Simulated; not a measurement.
# Charge state +2 of V_O (site 1) in ZrO2 (Pca2_1), part 2 of 2

Aim: the structure, spin and electronic states of V_O (site 1) in ZrO2 (Pca2_1) with charge +2. The model is a cell of 96 host atoms with 1 O taken out.

Plane-wave PAW DFT, PBEsol; relaxation and single points of a defect supercell at fixed charge in a uniform background.

So far: Set-up; Geometry, PBEsol.

## 3. Single point

Level of this step: plane-wave PAW DFT, PBEsol; single point of a charged defect supercell on the structure relaxed with PBEsol; PAW set soft_1.

The relaxed structure is kept and the sampling changed to a 2×2×2 shifted mesh. This run also reports how far each state near the gap is spread.

The sampling is now a 2×2×2 shifted mesh.

qp2.point/input.yaml

```yaml
crystal:
  checkpoint: "../qp2.relax.run"
  host: checkpoint
total_charge: 2
basis:
  ecutwfc: 420
  xc_grid: 2
hamiltonian:
  xc: pbesol
  pseudopotentials: { kind: paw, paw: { folder: soft_1 }, xc_functional: pbe }
kpoints:
  mp_grid: { grid: [2, 2, 2], shift: [0.5, 0.5, 0.5] }
scf:
  occupations: { method: fermi_dirac, width: 0.01 }
  max_iter: 80
output:
  forces: true
  eigenvalues: true
  charged_corrections:
    epsilon: [5.41, 5.73, 5.43]
    static_epsilon: [22.67, 29.02, 27.41]
    defect_position: [0.548941, 0.534978, 0.554299]
  eigenstates: { localisation: true }
  populations: true
  band_densities: [{ bands: [v1, v1] }, { bands: [c1, c1] }]
  write_density: true
  write_potential: true
  volumetric_format: npy
checkpoint:
  read: "../qp2.relax.run"
  write: "../qp2.point.run"
  compress: false
  write_wavefunctions: false
  write_every: 100000
```

Run with:

```sh
$ dft run input.yaml --threads 8 --pin off --max-ram 15073MiB --backend cpu --events-out ev --progress --plain --runs-dir out
```

Numbers of over 12 decimals in the logs are rounded to 6 here.

Output:

```text
[...]
crystal.checkpoint: the structure is that of <dir>, a `relax` run, at its step 6: its result, under pbesol at a charge of 2 e; 95 atoms read, 0 with a starting moment; crystal.structure_sha256 for this input is
[...]
Crystal: 95 atoms, lattice volume = 1076.888 Å³
Basis set: ecut = 420 eV, 21045 PW (Γ), exchange–correlation on 144×160×144 points (8 copies of the dense FFT grid, shifted against one another)
Bands: 475, of which v1, the nominal top of the filled ones, is band 380 counted from 1 (379 counted from 0)
Symmetry: 1 space group operations
[...]
k-points: 4 of 8 (time reversal used)
[...]
Stability of the state it starts from, as read at its close in the unpolarized treatment: not read negative (Ritz values of 1 − χ₀K, real part plus size of imaginary part, from 1.1 to 1.5, by its mixing steps under no symmetry)
[...]
iter 1 solved again at ethr=4.89e-8 eV; its pass at ethr=3.10e-3 eV (dr2=3.71e-4 eV) is discarded
[...]
SCF iter   5: F=-167647.605001 eV  HF=-167647.605001 eV  |F-HF|=5.01e-8  |Δ(HF+E_count)|=   7.37e-8  Δρ=2.79e-6  dr2=6.85e-8  ethr=1.32e-11  ⟨swp⟩=9.8  Hψ=10991  notcnv=0
SCF 1 converged in 5 iterations: F = -167647.605001 eV  dr2 = 6.85e-8
[...]
SCF converged after 5 iterations
Free energy (F): -167647.605001 eV
[...]
Internal energy: -167647.605001 eV  (E = F + TS)
E sigma→0 (E₀):  -167647.605001 eV
Fermi energy:    12.725556 eV
[...]
--- Forces (eV/Å), atoms counted from 1 ---
  atom   1  Zr     0.00612032     0.00758143     0.00052249
  atom   2  Zr     0.00161047     0.00921968    -0.00246355
  [... 1 atom left out ...]
  atom   4  Zr    -0.00501938    -0.00305514    -0.00602885
  [... 37 atoms left out ...]
  atom  42  O      0.00553920    -0.00528221     0.00387983
  [... 5 atoms left out ...]
  atom  48  O     -0.00281958     0.00015745    -0.00037213
  [... 12 atoms left out ...]
  atom  61  O      0.00010839    -0.00613232     0.01027123
  [... 15 atoms left out ...]
  atom  77  Zr    -0.00393150     0.00726831     0.00353666
  [... 1 atom left out ...]
  atom  79  Zr    -0.00169788     0.01109217     0.00526931
  [... 5 atoms left out ...]
  atom  85  O     -0.00043095    -0.00294505    -0.00175857
  [... 4 atoms left out ...]
  atom  90  O      0.00342387    -0.00135384    -0.00047925
  atom  91  O     -0.00212833     0.00057449    -0.00537334
  atom  92  O     -0.00235270    -0.00226892     0.00151410
  [... 3 atoms left out ...]
  max |Σ_I F_I| component: 6.23e-5 eV/Å
[...]
F Makov-Payne    = n/a  (the rows are of the electrons' constant alone; dft place-levels tells what screens the charge)
[...]
--- Band table (eV) ---
[...]
[... further k-points left out ...]
--- Löwdin populations: 95 sites ---
  site symbol       q [e]
     0     Zr     10.5529
     1     Zr     10.5362
  [... 1 atom left out ...]
     3     Zr     10.5749
  [... 37 atoms left out ...]
    41      O      6.6819
  [... 5 atoms left out ...]
    47      O      6.6562
  [... 12 atoms left out ...]
    60      O      6.6614
  [... 15 atoms left out ...]
    76     Zr     10.5846
  [... 1 atom left out ...]
    78     Zr     10.5796
  [... 5 atoms left out ...]
    84      O      6.6704
  [... 4 atoms left out ...]
    89      O      6.6621
    90      O      6.6850
    91      O      6.6824
  [... 3 atoms left out ...]
  spilling = 0.004107 (of n_electrons = 760.000000)
--- Band densities, each state counted as filled ---
  window                                       electrons  max residual (eV)  cut levels
  bands: [v1, v1]                               2.000000             1.2e-9           0
  bands: [c1, c1]                               2.000000             9.3e-5           0
```

Run time: 2.1 min. Hardware: 8 threads of Arm Neoverse V1, shared host; peak memory 8.4 GiB; 17 min of CPU time.

The column dr2 measures how far the density is from self-consistency, as an energy; F and HF (Harris–Foulkes) agree once it is small.

Under PBEsol at a 2×2×2 shifted mesh the largest force component on this structure is 0.01 eV/Å.

From eigenstates.tsv, first k-point; energies on the run's zero. The participation number counts the atoms that a state is spread over, of 95; bands count from 0.

```
spin  band  energy (eV)  occupation  participation  largest share on  share
both   374       10.755        2.00           23.5               O86   0.13
both   375       10.785        2.00           21.6               O61   0.12
both   376       10.814        2.00           31.8               O36   0.09
both   377       10.852        2.00           32.0               O61   0.08
both   378       10.916        2.00           32.7               O18   0.06
both   379       10.963        2.00           38.5               O17   0.04
both   380       14.484        0.00           14.2              Zr79   0.16
both   381       14.954        0.00           49.0              Zr29   0.06
both   382       15.015        0.00           47.3              Zr30   0.07
both   383       15.077        0.00           43.3              Zr79   0.07
both   384       15.098        0.00           46.8              Zr31   0.05
```

Under PBEsol at the first k-point of a 2×2×2 shifted mesh, the highest filled state is spread over 39 of 95 atoms, and the lowest empty one, 3.52 eV above it, is spread over 14 of 95 atoms.

Valence electrons by atom (Löwdin), nearest atoms first, with the excess over far atoms of the same element, which can also hold differences between inequivalent host sites (the log counts sites from 0):

```
atom  distance from the centre (Å)  electrons  excess
 O91                          2.20      6.685   0.033
Zr79                          2.29     10.580   0.026
 Zr4                          2.35     10.575   0.021
Zr77                          2.37     10.585   0.031
 O42                          2.44      6.682   0.030
 O85                          2.56      6.670   0.018
 O90                          2.66      6.662   0.010
 O92                          2.69      6.682   0.030
```

Smooth density of the highest filled band in the bc plane at fractional x = 0.549, through the centre, with atoms of Zr and O within 0.45 Å of it.

Ten steps, logarithmic in the rise over the least value, from '_' (0.00 × 1e-2 Å⁻³) to '@' (5.57 × 1e-2 Å⁻³), each cell a mean:
```
==--::____::==--::..__________::----::______..::::..____......::
....______..::..________________......________________....____..
______________________....::::..______________________........__
..____________________..--==--::________________________........
..____________________::--==--::________________________________
____________----..____..::::::____....________..::..____________
__________..----::________________....______..----::..__________
____________......____..______________________..::....__........
..____________________________________________________..::==++==
::::..________________....____________________________..==**%%##
++==::______..::::..________________________..::..____..--**%%##
++==::____::--==--..______________________..==++--______..----++
--::..____::--::..________________________..----..__________..::
__________________________..__________________________....______
..____________________..::--::..________________________....::..
....__________________::==++==::......______________........::::
....__________....____::==++++::..----::________________________
__________..--==--..__..--==--....----::________::::..__________
__________::==++--..____......____......______..::::..__________
____________::::::______..______________________....____....::..
::__....________________..______::--::..______________..::==**++
==--::..______......__....____..++##**--____......____..==##@@@@
****==::____::====::__....____::**%%**::____::====::__..==##@@@@
****==..__::--****--..______..--****::______::++++--____--==++==
```
Columns run along b (11.4 Å), rows up along c (10.1 Å). Atoms in or near the plane, at fractional coordinates: Zr at (0.87, 0.38), Zr at (0.37, 0.12), O at (0.97, 0.05), O at (0.77, 0.00), O at (0.53, 0.05), O at (0.23, 0.00), Zr at (0.87, 0.88), Zr at (0.35, 0.64), O at (0.96, 0.56), O at (0.73, 0.50), O at (0.22, 0.50).

Smooth density of the lowest empty band in the bc plane at fractional x = 0.549, through the centre, with atoms of Zr and O within 0.45 Å of it.

Ten steps, logarithmic in the rise over the least value, from '_' (0.00 Å⁻³) to '@' (0.16 Å⁻³), each cell a mean:
```
____________....________________________..____________..________
________________________________....__....____________..________
______________________________..::::..__..____________..________
______________________________..::::..____________........::..__
______________..________________....______________....__..::..__
__________..==++::____....____..______..__________..______..____
__________::====::--::====..======------::..__..________________
__________....::**%%##**++++####******++++--__....______________
____......____==##@@%%****%%@@%%%%######**==__::::______________
____......____::++********@@@@@@%%%%%%##**--..--::______________
__________......__..++++--##%%%%%%%%%%##++::++==........________
____________....__..::..::**##%%%%%%%%##==--**++++====--::______
____________....________::==**##%%%%%%**--..--==**++++==::______
__________....__________..--++**######++::......--======::----..
__________..______________..--++++++==::----::____....::--==--..
__________..__________________::::..::==++==::______..::::::____
____________________........________::----::..________..----::__
____________....____..::::::..__________________::::::::::::..__
____________________..----::____________________::::::......____
____________________..----..______________________......________
____________________........____________......__________________
______________________::::..__......____..::..__________________
____________________..----..__..::::::..________________________
______________________..::..______::::________....______________
```
Columns run along b (11.4 Å), rows up along c (10.1 Å). Atoms in or near the plane, at fractional coordinates: Zr at (0.87, 0.38), Zr at (0.37, 0.12), O at (0.97, 0.05), O at (0.77, 0.00), O at (0.53, 0.05), O at (0.23, 0.00), Zr at (0.87, 0.88), Zr at (0.35, 0.64), O at (0.96, 0.56), O at (0.73, 0.50), O at (0.22, 0.50).

Electrostatic potential energy in the bc plane at fractional x = 0.549, through the centre, with atoms of Zr and O within 0.45 Å of it. With pseudopotentials it is smooth inside the atoms' cores, unlike the true potential.

Ten even steps from '0' (-41 eV) to '9' (17 eV), each cell a mean:
```
99999843599999999888998547866688
99999988999999999877889988510158
99999999999999998765789997300027
99999999999999999866789998400037
99999877999999999888899888743478
99999734798889999999998568988899
99999855775457999999998779999999
99899998730004799999988899999999
98889998610002789999988899999998
58889999730004789999988899999953
48999866774357899999986579999832
79999633588888999999973248999865
99999744799999999999984358865689
99999988999999999888898888510258
99999999999999999877889997200037
99999999999999999877789997300048
99999977899999999988899998743579
99999744799999999999999778988899
99999855887667899999999889999999
99889999873102689999888899999999
98888999850000489999887899999999
58889999851000575458888899999974
37999965774224762137988778999952
69999732488778984248998336999874
```
Columns run along b (11.4 Å; values clipped at the 3rd and 97th percentile), rows up along c (10.1 Å). Atoms in or near the plane, at fractional coordinates: Zr at (0.87, 0.38), Zr at (0.37, 0.12), O at (0.97, 0.05), O at (0.77, 0.00), O at (0.53, 0.05), O at (0.23, 0.00), Zr at (0.87, 0.88), Zr at (0.35, 0.64), O at (0.96, 0.56), O at (0.73, 0.50), O at (0.22, 0.50).

From the caveats of place-levels on the PBEsol run of this state at a 2×2×2 shifted mesh, each cut to its opening words:

- charge +2: it parts from the run at its places by a charge that spreads by about 2.5 Å along one vector (1.8 Å or more is wide), by its potential at epsilon [5.41, 5.73, [...]

## 4. Summary of results

```
charge                                                                 : +2
total moment                                                           : none, the run has no spin polarisation
energy gained in the first finished relaxation of this state as set up : 4.10 eV, from the randomly displaced start
largest displacement from the ideal sites                              : 0.34 Å
atoms nearest to the centre                                            : O 2.20, Zr 2.29, Zr 2.35, Zr 2.37, O 2.44, O 2.56 Å
highest filled state at the first k-point                              : spread over 39 of 95 atoms
lowest empty state at the first k-point                                : 3.52 eV above it, spread over 14 of 95 atoms
```

What this shows: At charge +2 the cell relaxes by 4.10 eV from its start (a figure that depends in part on that start) in its first finished relaxation; after the last one (PBEsol) atoms stand up to 0.34 Å from the ideal sites; at the first k-point the highest filled state is spread over 39 of 95 atoms and the lowest empty one lies 3.52 eV above it. place-levels (PBEsol) holds charge +2 at 0 μB, and puts (+2/+1) at 2.63 eV above the valence top, with a gap of 3.86 eV. The energy fell by 4.097 eV from the randomly displaced start; against the sites as typed, O91 ends farthest off, by 0.34 Å, once the mean shift is taken out. Against a neutral run at the same places, place-levels reads the difference in charge as wide (2.47 Å where it is widest against the cell, wide from 1.76 Å); the carrier so read can be that of either run. What this leaves open: PBEsol makes the gap too small and tends to spread out bound carriers.

[Logs are printed without paths, hosts, clocks, repeated set-up lines and the standing remarks that a program may print on its own settings, such as how far it seeks lower states.]

[Hosts, paths, dates, database ids (printed as entryN), source tags and the programs' standing remarks are cut or masked in the printed files.]

[A defect's name tells the site on which it was built; relaxed atoms can leave that site.]

[For some hosts the program warned that the k-mesh of the response run may be too coarse for force constants and the static dielectric constant; such warnings are not shown here.]
